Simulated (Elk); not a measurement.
# Magnetic state of Ni3Sn2S2 from several starts, part 2 of 2

Aim: find out whether Ni3Sn2S2 carries moments, and which collinear order costs least.

Elk 11.2.3 (patched build); PBEsol; all-electron APW+lo, Dirac cores, scalar-relativistic bands.

So far. Step 2 (Order 1, typed as ferro +++): After 40 cycles the seed has died away: no moment is left.

### 3. Run 2 (ferri ++-)

Reversing part of the moments tests the sign of the couplings between them.

elk.in

```
tasks
  0

xctype
  22

reducebf
  0.5

epsengy
  1e-05

maxscl
  100

rgkmax
  7.0

nempty
  8

swidth
  0.003

lmaxi
  3

spinpol
  .true.

sppath
  './'

avec
  5.15843066133 2.97822133083 8.29502069205
  -5.15843066133 2.97822133083 8.29502069205
  0.00000000000 -5.95644266185 8.29502069205

atoms
  3
  'Ni.in'
  3
  0.0000000000 0.5000000000 0.5000000000   0.000000 0.000000 -0.050000
  0.5000000000 0.0000000000 0.5000000000   0.000000 0.000000 -0.050000
  0.5000000000 0.5000000000 0.0000000000   0.000000 0.000000 0.050000
  'Sn.in'
  2
  0.5000000000 0.5000000000 0.5000000000   0.000000 0.000000 0.000000
  0.0000000000 0.0000000000 0.0000000000   0.000000 0.000000 0.000000
  'S.in'
  2
  0.2150000000 0.2150000000 0.2150000000   0.000000 0.000000 0.000000
  0.7850000000 0.7850000000 0.7850000000   0.000000 0.000000 0.000000

ngridk
  6 6 6
```

Run with:

```console
OMP_NUM_THREADS=4 elk
```

Numbers of over 12 decimals in the logs are rounded to 6 here.

The log of the run:

```text
Warning(init1): few empty states an atom for a second variation :    8.000000000
 they are its basis, with spin, DFT+U, afieldc (12 by default), in Hartree-Fock and RDMFT; 30 and more for pressures
Info(gndstate): no moment of its own; a second start begins; STATE.OUT holds the state before
Info(gndstate): the second start gave no lower state; one of another order, or behind a
 stronger field, isn't excluded
Warning(gndstate): core states of species 1 leak from the muffin-tin :   0.1029003689E-02
Warning(gndstate): core states of species 3 leak from the muffin-tin :   0.3061398271E-03

--- INFO.OUT ---
┌─────────────────────────┐
│ Elk code version 11.2.3 │
└─────────────────────────┘

All units are atomic (Hartree, Bohr, etc.)

┌─────────────────────────────────────────────────┐
│ Ground-state run starting from atomic densities │
└─────────────────────────────────────────────────┘

Lattice vectors :
   5.158430661       2.978221331       8.295020692
  -5.158430661       2.978221331       8.295020692
   0.000000000      -5.956442662       8.295020692

Species : 1 (Ni)
 parameters loaded from : Ni.in
 name : nickel
 nuclear charge    :   -28.00000000
 electronic charge :    28.00000000
 atomic mass :    106991.5231
 muffin-tin radius :    2.159075298
 number of radial points in muffin-tin :    993
 inner part over the whole radius :   0.9942039917E-02
 number on inner part of muffin-tin    :    699
 approximate nuclear radius :   0.7325707712E-04
 number of mesh points to nuclear radius :    337
 atomic positions (lattice), magnetic fields (Cartesian) :
  1 :   0.50000000  0.00000000  0.00000000    0.00000000  0.00000000 -0.05000000
  2 :   0.00000000  0.50000000  0.00000000    0.00000000  0.00000000 -0.05000000
  3 :   0.00000000  0.00000000  0.50000000    0.00000000  0.00000000  0.05000000

Species : 2 (Sn)
 parameters loaded from : Sn.in
 name : tin
 nuclear charge    :   -50.00000000
 electronic charge :    50.00000000
 atomic mass :    216395.0922
 muffin-tin radius :    2.600000000
 number of radial points in muffin-tin :   1193
 inner part over the whole radius :   0.9914297220E-02
 number on inner part of muffin-tin    :    850
 approximate nuclear radius :   0.8828114845E-04
 number of mesh points to nuclear radius :    428
 atomic positions (lattice), magnetic fields (Cartesian) :
  1 :   0.00000000  0.00000000  0.00000000    0.00000000  0.00000000  0.00000000
  2 :   0.50000000  0.50000000  0.50000000    0.00000000  0.00000000  0.00000000

Species : 3 (S)
 parameters loaded from : S.in
 name : sulphur
 nuclear charge    :   -16.00000000
 electronic charge :    16.00000000
 atomic mass :    58450.91931
 muffin-tin radius :    1.979152356
 number of radial points in muffin-tin :    793
 inner part over the whole radius :   0.9827082281E-02
 number on inner part of muffin-tin    :    552
 approximate nuclear radius :   0.6195814986E-04
 number of mesh points to nuclear radius :    252
 atomic positions (lattice), magnetic fields (Cartesian) :
  1 :  -0.28500000 -0.28500000 -0.28500000    0.00000000  0.00000000  0.00000000
  2 :   0.28500000  0.28500000  0.28500000    0.00000000  0.00000000  0.00000000

Total number of atoms per unit cell :    7
Total muffin-tin volume :    338.6684211
 ratio of muffin-tin to unit cell volume :   0.4429262422

Spin treatment :
 spin-polarised
 global magnetic field (Cartesian) :    0.000000000       0.000000000       0.000000000
 collinear magnetisation in z-direction

Number of Bravais lattice symmetries :   12
Number of crystal symmetries         :    4
Crystal has inversion symmetry
Real symmetric eigensolver will be used

k-point grid :      6     6     6
k-point offset :    0.000000000       0.000000000       0.000000000
k-point set is reduced with full crystal symmetry group
Total number of k-points :       68

Muffin-tin radius times maximum |G+k| :    7.000000000
 using average radius
Maximum |G+k| for APW functions       :    3.133887889
Maximum (1/2)|G+k|²                   :    4.910626649
Maximum |G| for potential and density :    12.00000000
Constant for pseudocharge density :    8
 order of it for each species :   15  15  15
 order of it for pair densities of each species (exact exchange by exxq0 0: 15) :    9  13   6
Radial integration step length :    1

G-vector grid sizes :     40    40    40
Number of G-vectors :    22279

Maximum angular momentum used for
 APW functions            :    8
 outer part of muffin-tin :    6
 inner part of muffin-tin :    3

Number of empty states         :     56
Total number of valence states :    214
Total number of core states    :    116

Third-order local-orbitals added for an l without core states : T
Total number of local-orbitals :    110

Exchange-correlation functional :     22     0     0
 PBEsol, Phys. Rev. Lett. 100, 136406 (2008)
 gradient requirement :    1
 generalised gradient approximation (GGA)

Smearing type :    3
 Fermi-Dirac
Smearing width :   0.3000000000E-02
Effective electronic temperature (K) :    947.3250744

Mixing type :    3
 Broyden mixing, J. Phys. A: Math. Gen. 17, L317 (1984)

Kohn-Sham potential initialised from atomic data

┌──────────────────────────────┐
│ Self-consistent loop started │
└──────────────────────────────┘

┌─────────────────┐
│ Loop number : 1 │
└─────────────────┘

Energies :
 Fermi                       :     0.155593
 sum of occupied eigenvalues :     -10537.482818439
 electron kinetic            :      18444.877569086
 core electron kinetic       :      17456.318524709
 Coulomb                     :     -35590.833612547
 Coulomb potential           :     -28194.449352322
 nuclear-nuclear             :     -2138.4897792185
 electron-nuclear            :     -38765.511624029
 Hartree                     :      5313.1677907008
 Madelung                    :     -21493.608936386
 xc potential                :     -787.79986855748
 xc effective B-field        :    -0.25655552112559E-01
 external B-field            :      0.000000
 exchange                    :     -551.58279185213
 correlation                 :     -12.198360635460
 electron entropic           :    -0.17686148253431E-02
 total energy                :     -17709.738964563
 (external B-field energy excluded from total)

Density of states at Fermi energy :    57.91498519
 (states/Hartree/unit cell)

Estimated indirect band gap :   0.4705163868E-03
 from k-point 65 to k-point 48
Estimated direct band gap   :   0.4300428094E-02
 at k-point 18

Charges :
 core                        :    116.0000000
 valence                     :    100.0000000
 interstitial                :    10.89425229
 muffin-tins (core leakage)
  species : 1 (Ni)
   atom 1                    :    27.37287855     (  0.1009087794E-02)
   atom 2                    :    27.37287855     (  0.1009087794E-02)
   atom 3                    :    27.39289115     (  0.1009087794E-02)
  species : 2 (Sn)
   atom 1                    :    47.71902425     (  0.7027532292E-04)
   atom 2                    :    47.75465464     (  0.7029421546E-04)
  species : 3 (S)
   atom 1                    :    13.74671029     (  0.3134559460E-03)
   atom 2                    :    13.74671029     (  0.3134559460E-03)
 total in muffin-tins        :    205.1057477
 total calculated charge     :    215.9950549
 total charge                :    216.0000000
 error                       :   0.4945148746E-02

Moments :
 interstitial                :  -0.9976603051E-01
 muffin-tins
  species : 1 (Ni)
   atom 1                    :   0.5586300108
   atom 2                    :   0.5586300108
   atom 3                    :  -0.5601359176
  species : 2 (Sn)
   atom 1                    :   0.1763411876E-02
   atom 2                    :  -0.1024020061E-01
  species : 3 (S)
   atom 1                    :  -0.3257072955E-02
   atom 2                    :  -0.3257072955E-02
 total in muffin-tins        :   0.5421331694
 total moment                :   0.4423671389

[... earlier loops left out ...]

┌──────────────────┐
│ Loop number : 45 │
└──────────────────┘

Energies :
 Fermi                       :     0.293505
 sum of occupied eigenvalues :     -10513.373469720
 electron kinetic            :      18434.366009068
 core electron kinetic       :      17457.146244132
 Coulomb                     :     -35580.711496640
 Coulomb potential           :     -28209.789674033
 nuclear-nuclear             :     -2138.4897792185
 electron-nuclear            :     -38729.542066034
 Hartree                     :      5287.3203486124
 Madelung                    :     -21475.816659624
 xc potential                :     -737.94980475539
 xc effective B-field        :    -0.51781745340768E-11
 external B-field            :      0.000000
 exchange                    :     -550.03815846499
 correlation                 :     -12.182945143476
 electron entropic           :    -0.30256784392241E-02
 total energy                :     -17708.569616858
 (external B-field energy excluded from total)

Density of states at Fermi energy :    99.19488039
 (states/Hartree/unit cell)

Estimated indirect band gap :   0.1894066645E-02
 from k-point 24 to k-point 15
Estimated direct band gap   :   0.7349286034E-02
 at k-point 15

Charges :
 core                        :    116.0000000
 valence                     :    100.0000000
 interstitial                :    11.67338262
 muffin-tins (core leakage)
  species : 1 (Ni)
   atom 1                    :    26.80589411     (  0.1029003689E-02)
   atom 2                    :    26.80589411     (  0.1029003689E-02)
   atom 3                    :    26.80595333     (  0.1028942598E-02)
  species : 2 (Sn)
   atom 1                    :    48.12075751     (  0.6670132967E-04)
   atom 2                    :    48.13796762     (  0.6685865002E-04)
  species : 3 (S)
   atom 1                    :    13.82507535     (  0.3061398271E-03)
   atom 2                    :    13.82507535     (  0.3061398271E-03)
 total in muffin-tins        :    204.3266174
 total calculated charge     :    215.9951633
 total charge                :    216.0000000
 error                       :   0.4836722346E-02

Moments :
 interstitial                :   0.4251938440E-06
 muffin-tins
  species : 1 (Ni)
   atom 1                    :  -0.5628153361E-05
   atom 2                    :  -0.5628153361E-05
   atom 3                    :   0.1104106883E-04
  species : 2 (Sn)
   atom 1                    :   0.1232276677E-06
   atom 2                    :   0.7820461502E-07
  species : 3 (S)
   atom 1                    :   0.1538795855E-06
   atom 2                    :   0.1538795855E-06
 total in muffin-tins        :   0.2939535640E-06
 total moment                :   0.7191474080E-06

┌──────────────────────────────┐
│ Self-consistent loop stopped │
└──────────────────────────────┘

Warning : core states of species 1 leak from the muffin-tin :   0.1029003689E-02

Warning : core states of species 3 leak from the muffin-tin :   0.3061398271E-03

Wrote STATE.OUT
```

Elapsed: 30 min, on 4 threads of Arm Neoverse V2, shared host; peak memory 0.75 GiB.

The moments died away, and this build then starts once more from a stronger push, within the same count of loops. That gave no lower state.

The spin moment in the muffin-tin sphere vanishes on all atoms.

This step gave:

- final state: non-magnetic

It ends in the same state without moments as the first start; the 0.024 meV between them is numerical noise.

### 4. Run 3 (no spin polarisation)

A run without seeds gives the energy of the state without moments.

elk.in, as its differences from that of step 3:

```diff
@@ -5,5 +5,2 @@
   22
-
-reducebf
-  0.5
 
@@ -27,5 +24,2 @@
 
-spinpol
-  .true.
-
 sppath
@@ -42,5 +36,5 @@
   3
-  0.0000000000 0.5000000000 0.5000000000   0.000000 0.000000 -0.050000
-  0.5000000000 0.0000000000 0.5000000000   0.000000 0.000000 -0.050000
-  0.5000000000 0.5000000000 0.0000000000   0.000000 0.000000 0.050000
+  0.0000000000 0.5000000000 0.5000000000   0.000000 0.000000 0.000000
+  0.5000000000 0.0000000000 0.5000000000   0.000000 0.000000 0.000000
+  0.5000000000 0.5000000000 0.0000000000   0.000000 0.000000 0.000000
   'Sn.in'
```

Run with:

```console
OMP_NUM_THREADS=4 elk
```

The log of the run:

```text
Warning(gndstate): core states of species 1 leak from the muffin-tin :   0.1028982037E-02
Warning(gndstate): core states of species 3 leak from the muffin-tin :   0.3061394224E-03

--- INFO.OUT ---
┌─────────────────────────┐
│ Elk code version 11.2.3 │
└─────────────────────────┘

All units are atomic (Hartree, Bohr, etc.)

┌─────────────────────────────────────────────────┐
│ Ground-state run starting from atomic densities │
└─────────────────────────────────────────────────┘

Lattice vectors :
[...]
species : 3 (S)
   atom 1                    :    13.82507220     (  0.3061394224E-03)
   atom 2                    :    13.82507220     (  0.3061394224E-03)
 total in muffin-tins        :    204.3266009
 total calculated charge     :    215.9951288
 total charge                :    216.0000000
 error                       :   0.4871169975E-02

┌──────────────────────────────┐
│ Self-consistent loop stopped │
└──────────────────────────────┘

Warning : core states of species 1 leak from the muffin-tin :   0.1028982037E-02

Warning : core states of species 3 leak from the muffin-tin :   0.3061394224E-03

Wrote STATE.OUT

[key lines of the parts left out:]
total energy                :     -17708.569614242
```

It took 49 s on 4 threads; peak memory 0.29 GiB; 3.1 min of CPU time.

This step gave:

```yaml
density_of_states_at_the_fermi_level: 3.645 states/eV/cell
final_state: non-magnetic (no spin polarisation)
```

It ends in the same state without moments as the first start; the 6.7e-4 meV between them is numerical noise.

### 5. Ranking

These are free energies at a smearing of 0.0816 eV, so its entropy term is in the differences. They are divided by the number of seeded atoms, so that cells of unlike size compare.

Orders:

```csv
start,final state,typed order kept,energy over the lowest (meV a seeded atom),largest sphere moment (μB),net moment (μB a primitive cell),DOS at the Fermi level (states/eV a primitive cell),mesh matched,CPU time (s)
ferro +++,non-magnetic,no,0.0244,0,0,3.645,yes,2946
ferri ++-,non-magnetic,no,0,0,0,3.645,yes,7007
no spin polarisation,non-magnetic,-,0.02373,0,0,3.645,yes,186.4
```

### 6. Results

| Property | Result |
| --- | --- |
| lowest state found | non-magnetic (typed ferro +++) |
| largest site moment | 0 μB |

What this shows: The lowest state carries no moment above 0.15 μB, and no start kept one. This is the lowest of 3 finished starts, no proof of the ground state. With a GGA and lmaxo under 10 this build's totals carry angular errors that reach some ten meV an atom in oxides, so smaller differences are in doubt.

[Logs and program files are shortened in this print: banners, set-up blocks, solver, clock and traceback lines can be left out without a mark of their own.]

[Logs are printed without paths, hosts, clocks, repeated set-up lines and the standing remarks that a program may print on its own settings, such as how far it seeks lower states.]

[Hosts, paths, dates, database ids (printed as entryN), source tags and the programs' standing remarks are cut or masked in the printed files.]

[Where a cell is said to come from a database of computed structures, the database is the Materials Project.]
